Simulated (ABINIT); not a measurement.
# Beyond one shot: CsBr (Pm-3m), part 2 of 3

Aim: iterate the self-energy on CsBr (Pm-3m) and follow the gap from cycle to cycle.

ABINIT 10.8.3; PBE and many-body steps on it, plane waves. Known limits of the many-body steps: not at the basis limit; no spin-orbit coupling; coarse k mesh.

So far. Step 5 (evGW0, cycle 1): Against G0W0 in ABINIT (2×2×2 mesh, 60 bands, screening to 106.1 eV, Godby-Needs plasmon pole), the gap moves by +0.345 eV. This first cycle still uses the starting levels; it takes the full correction, at all points of the mesh, and its linearised value is 6.233 eV. Step 6 (evGW0, cycle 2): Against the cycle before, the gap moves by −0.083 eV.

The database entry behind the starting cell differs from later determinations by our own check (0.1 to 0.3 % short, probably kX units), so it need not match the best structure at ambient conditions.

## (7) evGW0, cycle 3

Level of this step: evGW0 on PBE, plane waves, norm-conserving pseudopotentials (ABINIT).

Contents of run.abi:

```
acell 3*1.0 Angstrom
rprim 
  4.286000000000 0.000000000000 0.000000000000
  0.000000000000 4.286000000000 0.000000000000
  0.000000000000 0.000000000000 4.286000000000
ntypat 2
znucl 55 35
natom 2
typat 1 2
xred 
  0.000000000000 0.000000000000 0.000000000000
  0.500000000000 0.500000000000 0.500000000000
pp_dirpath "pseudos"
pseudos "Cs.upf, Br.upf"
ecut 19
ngkpt 2 2 2
nshiftk 1
shiftk 0 0 0
kptopt 1
chksymbreak 0
istwfk *1
occopt 1
irdwfk 1
optdriver 4
nband 60
gwcalctyp 10
ecutsigx 19
symsigma 1
nkptgw 4
kptgw 
  0.0000000000 0.0000000000 0.0000000000
  0.5000000000 0.0000000000 0.0000000000
  0.5000000000 0.5000000000 0.0000000000
  0.5000000000 0.5000000000 0.5000000000
bdgw 
  1 14
  1 14
  1 14
  1 14
ecuteps 3.9
irdscr 1
ppmodel 1
irdqps 1
indata_prefix "in"
outdata_prefix "out"
tmpdata_prefix "tmp"
```

The run is started by

```console
$ OMP_NUM_THREADS=1 mpirun -n 4 abinit run.abi > log
```

The log of the run:

```text
.Version 10.8.3 of ABINIT. v10.8.2 released Aug 2026.

 Symmetries : space group Pm -3 m (#221); Bravais cP (primitive cubic)
[... echo of the input left out ...]
== DATASET  1 ==================================================================
-   mpi_nproc: 4, omp_nthreads: 1 (-1 if OMP is not activated)

--- !DatasetInfo
iteration_state: {dtset: 1, }
dimensions: {natom: 2, nkpt: 4, mband: 60, nsppol: 1, nspinor: 1, nspden: 1, mpw: 2176, }
cutoff_energies: {ecut:  19.0, pawecutdg:  -1.0, }
[...]
.  kptgw no:  2; Maximum DeltaE = (   0.302   0.128) for band index:  1
.  kptgw no:  3; Maximum DeltaE = (   0.275   0.019) for band index:  2
.  kptgw no:  4; Maximum DeltaE = (   0.599   0.024) for band index:  2

== END DATASET(S) ==============================================================
================================================================================

 -outvars: echo values of variables after computation  --------
           etotal      0.0000000000E+00
            nband          60
             nkpt           4
          spgroup         221
 [... the other variables as echoed above ...]

 Calculation completed.
```

It took 16 s on 4 MPI ranks of Arm Neoverse N1, shared host; peak memory 0.42 GiB.

This step gave:

- quasiparticle gap on the mesh: 6.499 eV
- gap of the density functional on the mesh: 4.527 eV
- k of the valence top: 0, 0, 0
- k of the conduction bottom: 0, 0, 0
- least direct quasiparticle gap on the computed points: 6.499 eV

Against the cycle before, the gap moves by +0.004 eV.

## (8) Screening, 2×2×2 mesh, 60 bands, screening to 106.1 eV

This step: RPA screening on PBE, plane waves, norm-conserving pseudopotentials.

run.abi, as its differences from that of step 7:

```diff
@@ -23,22 +23,13 @@
 irdwfk 1
-optdriver 4
+optdriver 3
 nband 60
+ecuteps 3.9
+inclvkb 2
+awtr 1
+symchi 1
 gwcalctyp 10
-ecutsigx 19
-symsigma 1
-nkptgw 4
-kptgw 
-  0.0000000000 0.0000000000 0.0000000000
-  0.5000000000 0.0000000000 0.0000000000
-  0.5000000000 0.5000000000 0.0000000000
-  0.5000000000 0.5000000000 0.5000000000
-bdgw 
-  1 14
-  1 14
-  1 14
-  1 14
-ecuteps 3.9
-irdscr 1
-ppmodel 1
-irdqps 1
+mbpt_sciss 2.268 eV
+nqptdm 1
+qptdm 
+  0 0 0
 indata_prefix "in"
```

The log of the run:

```text
.Version 10.8.3 of ABINIT. v10.8.2 released Aug 2026.

 Symmetries : space group Pm -3 m (#221); Bravais cP (primitive cubic)
[... echo of the input left out ...]
== DATASET  1 ==================================================================
-   mpi_nproc: 4, omp_nthreads: 1 (-1 if OMP is not activated)

--- !DatasetInfo
iteration_state: {dtset: 1, }
dimensions: {natom: 2, nkpt: 4, mband: 60, nsppol: 1, nspinor: 1, nspden: 1, mpw: 2176, }
cutoff_energies: {ecut:  19.0, pawecutdg:  -1.0, }
electrons: {nelect:   1.60000000E+01, charge:   0.00000000E+00, occopt:   1.00000000E+00, tsmear:   1.00000000E-02, }

 SCREENING: Calculation of the susceptibility and dielectric matrices

 Based on a program developped by R.W. Godby, V. Olevano, G. Onida, and L. Reining.
 Incorporated in ABINIT by V. Olevano, G.-M. Rignanese, and M. Torrent.
.Using double precision arithmetic ; gwpc =  8

[... cell and pseudopotentials left out ...]
--------------------------------------------------------------------------------

 ==== K-mesh for the wavefunctions ====
 Number of points in the irreducible wedge :     4
[... list of points left out ...]
 Together with 48 symmetry operations and time-reversal symmetry
 yields     8 points in the full Brillouin Zone.

 ==== Q-mesh for the screening function ====
 Number of points in the irreducible wedge :     4
[... list of points left out ...]
 Together with 48 symmetry operations and time-reversal symmetry
 yields     8 points in the full Brillouin Zone.

 setmesh: FFT mesh size selected  =    24x   24x   24
          total number of points  =        13824

 vcoul_init : cutoff-mode = AUXILIARY_FUNCTION
 q-points for optical limit:   1
     1)      0.000010    0.000020    0.000030

 Dielectric matrix will be calculated only for some
 selected q points provided by the user through the input variables
 nqptdm and qptdm

- screening: taking advantage of time-reversal symmetry
- Maximum band index for partially occupied states nbvw = 8
- Remaining bands to be divided among processors   nbcw = 52
- Number of bands treated by each node ~13

 rdqps: reading QP wavefunctions of the previous step
        looking for file in_QPS
 file not found, 1st iteration initialized with KS eigenelements

 screening : performing a first self-consistency
 update of the energies in W by a scissor operator
 applying a scissor operator of [eV] :   2.268

 Number of electrons calculated from density =   16.0000; Expected =   16.0000
 average of density, n =  0.030114
 r_s =    1.9940
 omega_plasma =   16.7394 [eV]

 calculating chi0 at frequencies [eV] :
  1    0.000000E+00    0.000000E+00
  2    0.000000E+00    1.673937E+01

--------------------------------------------------------------------------------
  q-point number  1        q = ( 0.000000, 0.000000, 0.000000) [r.l.u.]
--------------------------------------------------------------------------------
[... chi0 elements left out ...]
 For q-point:  0.000010 0.000020 0.000030
  dielectric constant =   2.9316
  dielectric constant without local fields =   3.3625

  Average fulfillment of the sum rule on Im[epsilon] for q-point    1 :     78.56  [%]
[... wings left out ...]
== END DATASET(S) ==============================================================
================================================================================

 -outvars: echo values of variables after computation  --------
           etotal      0.0000000000E+00
            nband          60
             nkpt           4
          spgroup         221
 [... the other variables as echoed above ...]

 Calculation completed.
```

It took 4.4 s on 4 MPI ranks; peak memory 0.19 GiB.

Numbers from this step:

```yaml
eps_infinity_with_local_fields_on_this_mesh_along_the_program_s_q_direction: 2.932
the_same_without_local_fields: 3.362
plasma_frequency: 16.74 eV
plane_waves_in_the_screening_matrix: 179
```

This screening uses the functional's bands under a rigid shift, the mean opening of the cycle before.

## (9) Screening, 2×2×2 mesh, 60 bands, screening to 106.1 eV

This step: RPA screening on PBE from quasiparticle energies, plane waves, norm-conserving pseudopotentials.

run.abi, as its differences from that of step 8:

```diff
@@ -29,7 +29,9 @@
 symchi 1
+irdqps 1
 gwcalctyp 10
-mbpt_sciss 2.268 eV
-nqptdm 1
+nqptdm 3
 qptdm 
-  0 0 0
+  0.5000000000 0.0000000000 0.0000000000
+  0.5000000000 0.5000000000 0.0000000000
+  0.5000000000 0.5000000000 0.5000000000
 indata_prefix "in"
```

Contents of mrgscr.stdin:

```
2
merged
q0_SCR
out_SCR
1
```

The run is started by

```console
$ OMP_NUM_THREADS=1 mpirun -n 4 abinit run.abi > log; mrgscr < mrgscr.stdin
```

The log of the run:

```text
.Version 10.8.3 of ABINIT. v10.8.2 released Aug 2026.

 Symmetries : space group Pm -3 m (#221); Bravais cP (primitive cubic)
[... echo of the input left out ...]
== DATASET  1 ==================================================================
-   mpi_nproc: 4, omp_nthreads: 1 (-1 if OMP is not activated)

--- !DatasetInfo
iteration_state: {dtset: 1, }
dimensions: {natom: 2, nkpt: 4, mband: 60, nsppol: 1, nspinor: 1, nspden: 1, mpw: 2176, }
cutoff_energies: {ecut:  19.0, pawecutdg:  -1.0, }
[...]
q-point number  1        q = ( 0.500000, 0.000000, 0.000000) [r.l.u.]
--------------------------------------------------------------------------------
[... chi0 elements left out ...]
  Average fulfillment of the sum rule on Im[epsilon] for q-point    2 :     92.80  [%]

--------------------------------------------------------------------------------
  q-point number  2        q = ( 0.500000, 0.500000, 0.000000) [r.l.u.]
--------------------------------------------------------------------------------
[... chi0 elements left out ...]
  Average fulfillment of the sum rule on Im[epsilon] for q-point    3 :     87.01  [%]

 [... 1 further q-points ...]
```

Elapsed: 4.3 s, on 4 MPI ranks; peak memory 0.19 GiB; 17 s of CPU time.

Numbers from this step:

| Quantity | Value |
| --- | --- |
| plasma frequency | 16.74 eV |
| plane waves in the screening matrix | 179 |

This screening reads the quasiparticle levels of the cycle before.

## (10) evGW, cycle 1

This step: evGW on PBE, plane waves, norm-conserving pseudopotentials.

run.abi, as its differences from that of step 9:

```diff
@@ -23,12 +23,10 @@
 irdwfk 1
-optdriver 3
+optdriver 4
 nband 60
-ecuteps 3.9
-inclvkb 2
-awtr 1
-symchi 1
-irdqps 1
 gwcalctyp 10
-nqptdm 3
-qptdm 
+ecutsigx 19
+symsigma 1
+nkptgw 4
+kptgw 
+  0.0000000000 0.0000000000 0.0000000000
   0.5000000000 0.0000000000 0.0000000000
@@ -36,2 +34,11 @@
   0.5000000000 0.5000000000 0.5000000000
+bdgw 
+  1 14
+  1 14
+  1 14
+  1 14
+ecuteps 3.9
+irdscr 1
+ppmodel 1
+irdqps 1
 indata_prefix "in"
```

The run is started by

```console
$ OMP_NUM_THREADS=1 mpirun -n 4 abinit run.abi > log
```

The log of the run:

```text
.Version 10.8.3 of ABINIT. v10.8.2 released Aug 2026.

 Symmetries : space group Pm -3 m (#221); Bravais cP (primitive cubic)
[... echo of the input left out ...]
== DATASET  1 ==================================================================
-   mpi_nproc: 4, omp_nthreads: 1 (-1 if OMP is not activated)

--- !DatasetInfo
iteration_state: {dtset: 1, }
dimensions: {natom: 2, nkpt: 4, mband: 60, nsppol: 1, nspinor: 1, nspden: 1, mpw: 2176, }
cutoff_energies: {ecut:  19.0, pawecutdg:  -1.0, }
[...]
.  kptgw no:  2; Maximum DeltaE = (  -1.267   0.117) for band index:  1
.  kptgw no:  3; Maximum DeltaE = (  -0.695   0.065) for band index:  1
.  kptgw no:  4; Maximum DeltaE = (  -1.194   0.157) for band index:  1

== END DATASET(S) ==============================================================
================================================================================

 -outvars: echo values of variables after computation  --------
           etotal      0.0000000000E+00
            nband          60
             nkpt           4
          spgroup         221
 [... the other variables as echoed above ...]

 Calculation completed.
```

Wall time 16 s (4 MPI ranks); peak memory 0.42 GiB; 65 s of CPU time.

Numbers from this step:

- quasiparticle gap on the mesh: 6.938 eV
- gap of the density functional on the mesh: 4.527 eV
- k of the valence top: 0, 0, 0
- k of the conduction bottom: 0, 0, 0
- least direct quasiparticle gap on the computed points: 6.938 eV

Against G0W0 in ABINIT (2×2×2 mesh, 60 bands, screening to 106.1 eV, Godby-Needs plasmon pole), the gap moves by +0.705 eV.

## (11) Screening, 2×2×2 mesh, 60 bands, screening to 106.1 eV

This step: RPA screening on PBE, plane waves, norm-conserving pseudopotentials.

run.abi, as its differences from that of step 10:

```diff
@@ -23,22 +23,13 @@
 irdwfk 1
-optdriver 4
+optdriver 3
 nband 60
+ecuteps 3.9
+inclvkb 2
+awtr 1
+symchi 1
 gwcalctyp 10
-ecutsigx 19
-symsigma 1
-nkptgw 4
-kptgw 
-  0.0000000000 0.0000000000 0.0000000000
-  0.5000000000 0.0000000000 0.0000000000
-  0.5000000000 0.5000000000 0.0000000000
-  0.5000000000 0.5000000000 0.5000000000
-bdgw 
-  1 14
-  1 14
-  1 14
-  1 14
-ecuteps 3.9
-irdscr 1
-ppmodel 1
-irdqps 1
+mbpt_sciss 2.706 eV
+nqptdm 1
+qptdm 
+  0 0 0
 indata_prefix "in"
```

The log of the run:

```text
.Version 10.8.3 of ABINIT. v10.8.2 released Aug 2026.

 Symmetries : space group Pm -3 m (#221); Bravais cP (primitive cubic)
[... echo of the input left out ...]
== DATASET  1 ==================================================================
-   mpi_nproc: 4, omp_nthreads: 1 (-1 if OMP is not activated)

--- !DatasetInfo
iteration_state: {dtset: 1, }
dimensions: {natom: 2, nkpt: 4, mband: 60, nsppol: 1, nspinor: 1, nspden: 1, mpw: 2176, }
cutoff_energies: {ecut:  19.0, pawecutdg:  -1.0, }
[...]
[... chi0 elements left out ...]
 For q-point:  0.000010 0.000020 0.000030
  dielectric constant =   2.8574
  dielectric constant without local fields =   3.2652

  Average fulfillment of the sum rule on Im[epsilon] for q-point    1 :     80.00  [%]
[... wings left out ...]
== END DATASET(S) ==============================================================
================================================================================

 -outvars: echo values of variables after computation  --------
           etotal      0.0000000000E+00
            nband          60
             nkpt           4
          spgroup         221
 [... the other variables as echoed above ...]

 Calculation completed.
```

Elapsed: 4.4 s, on 4 MPI ranks; peak memory 0.19 GiB.

This step gave:

| Quantity | Value |
| --- | --- |
| ε∞ with local fields, on this mesh, along the program's q direction | 2.857 |
| the same without local fields | 3.265 |
| plasma frequency | 16.74 eV |
| plane waves in the screening matrix | 179 |

This screening uses the functional's bands under a rigid shift, the mean opening of the cycle before.

## (12) Screening, 2×2×2 mesh, 60 bands, screening to 106.1 eV

This step: RPA screening on PBE from quasiparticle energies, plane waves, norm-conserving pseudopotentials.

run.abi, as its differences from that of step 11:

```diff
@@ -29,7 +29,9 @@
 symchi 1
+irdqps 1
 gwcalctyp 10
-mbpt_sciss 2.706 eV
-nqptdm 1
+nqptdm 3
 qptdm 
-  0 0 0
+  0.5000000000 0.0000000000 0.0000000000
+  0.5000000000 0.5000000000 0.0000000000
+  0.5000000000 0.5000000000 0.5000000000
 indata_prefix "in"
```

mrgscr.stdin is that of step 9.

The run is started by

```console
$ OMP_NUM_THREADS=1 mpirun -n 4 abinit run.abi > log; mrgscr < mrgscr.stdin
```

The log of the run:

```text
.Version 10.8.3 of ABINIT. v10.8.2 released Aug 2026.

 Symmetries : space group Pm -3 m (#221); Bravais cP (primitive cubic)
[... echo of the input left out ...]
== DATASET  1 ==================================================================
-   mpi_nproc: 4, omp_nthreads: 1 (-1 if OMP is not activated)

--- !DatasetInfo
iteration_state: {dtset: 1, }
dimensions: {natom: 2, nkpt: 4, mband: 60, nsppol: 1, nspinor: 1, nspden: 1, mpw: 2176, }
cutoff_energies: {ecut:  19.0, pawecutdg:  -1.0, }
[...]
q-point number  1        q = ( 0.500000, 0.000000, 0.000000) [r.l.u.]
--------------------------------------------------------------------------------
[... chi0 elements left out ...]
  Average fulfillment of the sum rule on Im[epsilon] for q-point    2 :     94.70  [%]

--------------------------------------------------------------------------------
  q-point number  2        q = ( 0.500000, 0.500000, 0.000000) [r.l.u.]
--------------------------------------------------------------------------------
[... chi0 elements left out ...]
  Average fulfillment of the sum rule on Im[epsilon] for q-point    3 :     88.65  [%]

 [... 1 further q-points ...]
```

Wall time 4.3 s (4 MPI ranks); peak memory 0.19 GiB; 17 s of CPU time.

Numbers from this step:

```
plasma frequency                    : 16.74 eV
plane waves in the screening matrix : 179
```

This screening reads the quasiparticle levels of the cycle before.

## (13) evGW, cycle 2

This step: evGW on PBE, plane waves, norm-conserving pseudopotentials.

run.abi, as its differences from that of step 12:

```diff
@@ -23,12 +23,10 @@
 irdwfk 1
-optdriver 3
+optdriver 4
 nband 60
-ecuteps 3.9
-inclvkb 2
-awtr 1
-symchi 1
-irdqps 1
 gwcalctyp 10
-nqptdm 3
-qptdm 
+ecutsigx 19
+symsigma 1
+nkptgw 4
+kptgw 
+  0.0000000000 0.0000000000 0.0000000000
   0.5000000000 0.0000000000 0.0000000000
@@ -36,2 +34,11 @@
   0.5000000000 0.5000000000 0.5000000000
+bdgw 
+  1 14
+  1 14
+  1 14
+  1 14
+ecuteps 3.9
+irdscr 1
+ppmodel 1
+irdqps 1
 indata_prefix "in"
```

The run is started by

```console
$ OMP_NUM_THREADS=1 mpirun -n 4 abinit run.abi > log
```

The log of the run:

```text
.Version 10.8.3 of ABINIT. v10.8.2 released Aug 2026.

 Symmetries : space group Pm -3 m (#221); Bravais cP (primitive cubic)
[... echo of the input left out ...]
== DATASET  1 ==================================================================
-   mpi_nproc: 4, omp_nthreads: 1 (-1 if OMP is not activated)

--- !DatasetInfo
iteration_state: {dtset: 1, }
dimensions: {natom: 2, nkpt: 4, mband: 60, nsppol: 1, nspinor: 1, nspden: 1, mpw: 2176, }
cutoff_energies: {ecut:  19.0, pawecutdg:  -1.0, }
[...]
.  kptgw no:  2; Maximum DeltaE = (   0.173   0.178) for band index:  1
.  kptgw no:  3; Maximum DeltaE = (   0.077   0.197) for band index:  1
.  kptgw no:  4; Maximum DeltaE = (   0.171   0.193) for band index:  1

== END DATASET(S) ==============================================================
================================================================================

 -outvars: echo values of variables after computation  --------
           etotal      0.0000000000E+00
            nband          60
             nkpt           4
          spgroup         221
 [... the other variables as echoed above ...]

 Calculation completed.
```

Run time: 16 s. Hardware: 4 MPI ranks; peak memory 0.42 GiB; 65 s of CPU time.

Numbers from this step:

- quasiparticle gap on the mesh: 6.997 eV
- gap of the density functional on the mesh: 4.527 eV
- k of the valence top: 0, 0, 0
- k of the conduction bottom: 0, 0, 0
- least direct quasiparticle gap on the computed points: 6.997 eV

Against the cycle before, the gap moves by +0.059 eV.

## (14) Screening, 2×2×2 mesh, 60 bands, screening to 106.1 eV

This step: RPA screening on PBE, plane waves, norm-conserving pseudopotentials.

run.abi, as its differences from that of step 13:

```diff
@@ -23,22 +23,13 @@
 irdwfk 1
-optdriver 4
+optdriver 3
 nband 60
+ecuteps 3.9
+inclvkb 2
+awtr 1
+symchi 1
 gwcalctyp 10
-ecutsigx 19
-symsigma 1
-nkptgw 4
-kptgw 
-  0.0000000000 0.0000000000 0.0000000000
-  0.5000000000 0.0000000000 0.0000000000
-  0.5000000000 0.5000000000 0.0000000000
-  0.5000000000 0.5000000000 0.5000000000
-bdgw 
-  1 14
-  1 14
-  1 14
-  1 14
-ecuteps 3.9
-irdscr 1
-ppmodel 1
-irdqps 1
+mbpt_sciss 2.770 eV
+nqptdm 1
+qptdm 
+  0 0 0
 indata_prefix "in"
```

The log of the run:

```text
.Version 10.8.3 of ABINIT. v10.8.2 released Aug 2026.

 Symmetries : space group Pm -3 m (#221); Bravais cP (primitive cubic)
[... echo of the input left out ...]
== DATASET  1 ==================================================================
-   mpi_nproc: 4, omp_nthreads: 1 (-1 if OMP is not activated)

--- !DatasetInfo
iteration_state: {dtset: 1, }
dimensions: {natom: 2, nkpt: 4, mband: 60, nsppol: 1, nspinor: 1, nspden: 1, mpw: 2176, }
cutoff_energies: {ecut:  19.0, pawecutdg:  -1.0, }
[...]
[... chi0 elements left out ...]
 For q-point:  0.000010 0.000020 0.000030
  dielectric constant =   2.8470
  dielectric constant without local fields =   3.2518

  Average fulfillment of the sum rule on Im[epsilon] for q-point    1 :     80.21  [%]
[... wings left out ...]
== END DATASET(S) ==============================================================
================================================================================

 -outvars: echo values of variables after computation  --------
           etotal      0.0000000000E+00
            nband          60
             nkpt           4
          spgroup         221
 [... the other variables as echoed above ...]

 Calculation completed.
```

It took 4.4 s on 4 MPI ranks; peak memory 0.19 GiB; 17 s of CPU time.

This step gave:

- ε∞ with local fields, on this mesh, along the program's q direction: 2.847
- the same without local fields: 3.252
- plasma frequency: 16.74 eV
- plane waves in the screening matrix: 179

This screening uses the functional's bands under a rigid shift, the mean opening of the cycle before.

(Part 2 of 3 ends here.)

[Paths, hosts, dates, memory and timing lines, banners, echoed tables and standing remarks are left out of the program output.]

[Logs are printed without paths, hosts, clocks, repeated set-up lines and the standing remarks that a program may print on its own settings, such as how far it seeks lower states.]

[Runs of the session that timed out or met a known fault of the program may be left out.]

[Hosts, paths, dates, database ids (printed as entryN), source tags and the programs' standing remarks are cut or masked in the printed files.]

[G0W0 gaps are taken among the corrected bands and points alone; a level outside them can change the order at an edge.]

[Where the unnamed code stands beside ABINIT at settings called matched, ABINIT's density can come from a denser mesh and the files from another edition; pairs whose starting gaps differed by over 0.03 eV were left out, so agreement reads better than it is.]
